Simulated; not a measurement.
## InAs (F-43m): in-plane stress against strain, fitted and tested on a withheld row

The database entry behind the starting cell differs from later determinations by our own check (about 0.4 % short), so it need not match the best structure at ambient conditions.

System: InAs (F-43m), 1 As and 1 In in the cell. From the study “InAs (F-43m) under biaxial strain in the (001) plane”.

Method: DFT PBEsol, scalar-relativistic, plane waves, PAW; PAW set soft_1. Settings shared by all rows: cutoff 420 eV, 12×12×12 k-mesh, Gaussian occupations. The PAW files were made for PBE; the program adapts parts of them to the functional of the run, but their partial waves stay those of PBE, an approximation that was not tested in this session. Only the zone centre was solved, so an instability at another wavevector cannot show here. The k mesh is shifted off Γ, so the gap on the mesh misses a band edge that lies there. The shift also lowers the symmetry that the program can use, which splits degenerate modes slightly; labels are left out.

Stress is positive in compression; energies are extrapolated to zero smearing, and E0 is that at rest; the edges not held and the atoms are relaxed in each cell; all runs use 12×12×12 k points and Gaussian smearing of 0.015 eV.

The table, with one value held back:

```
strain (%)  in-plane stress (GPa)
        -4                  3.344
        -3                  2.428
        -2                  1.567
        -1                      ?
         0                 -0.001
         1                 -0.712
         2                 -1.374
         3                 -1.991
         4                 -2.570
```

**Question.** Fit the rows given and predict the in-plane stress at strain = -1 %.

**Law.** Hooke's law makes the stress proportional to the strain at first, and higher-order elasticity bends the line, so a cubic is fitted; stress is positive in compression. In symbols, σ = c0 + c1 x + c2 x² + c3 x³, x in %, with in-plane stress in GPa.

**Fit.** Least squares on 8 rows gives c0 = -9.3739e-4, c1 = -0.73371, c2 = 0.024281 and c3 = -3.4126e-4.

```
strain (%)  computed      fit  computed − fit
        -4     3.344   3.3442         -0.0002
        -3     2.428   2.4279          0.0001
        -2     1.567   1.5663          0.0007
         0    -0.001  -0.0009         -0.0001
         1    -0.712  -0.7107         -0.0013
         2    -1.374  -1.3740          0.0000
         3    -1.991  -1.9928          0.0018
         4    -2.570  -2.5691         -0.0009
```

The slope at zero strain gives a biaxial modulus of −100 c1 = 73.4 GPa in the (001) plane.

**Prediction.** At strain = -1 % the law predicts 0.7574 GPa. The computed value is 0.758 GPa, within one unit of its last digit of the prediction. The row lies between fitted rows, so this is an interpolation. The miss is of the size of the rounding of the printed values.

Wall times in the study that this comes from, which may hold more runs than are used here (PBEsol, InAs, 2 atoms, k-mesh 12×12×12, cutoff 420 eV), all on 4 threads of Arm Neoverse N1, shared host:

| run | runs | wall time |
| --- | --- | --- |
| cell relaxation | 10 | 13 to 100 s each |
| DFPT phonons | 9 | 64 s to 3 min each |

[Logs are printed without paths, hosts, clocks, repeated set-up lines and the standing remarks that a program may print on its own settings, such as how far it seeks lower states.]

[Hosts, paths, dates, database ids (printed as entryN), source tags and the programs' standing remarks are cut or masked in the printed files.]
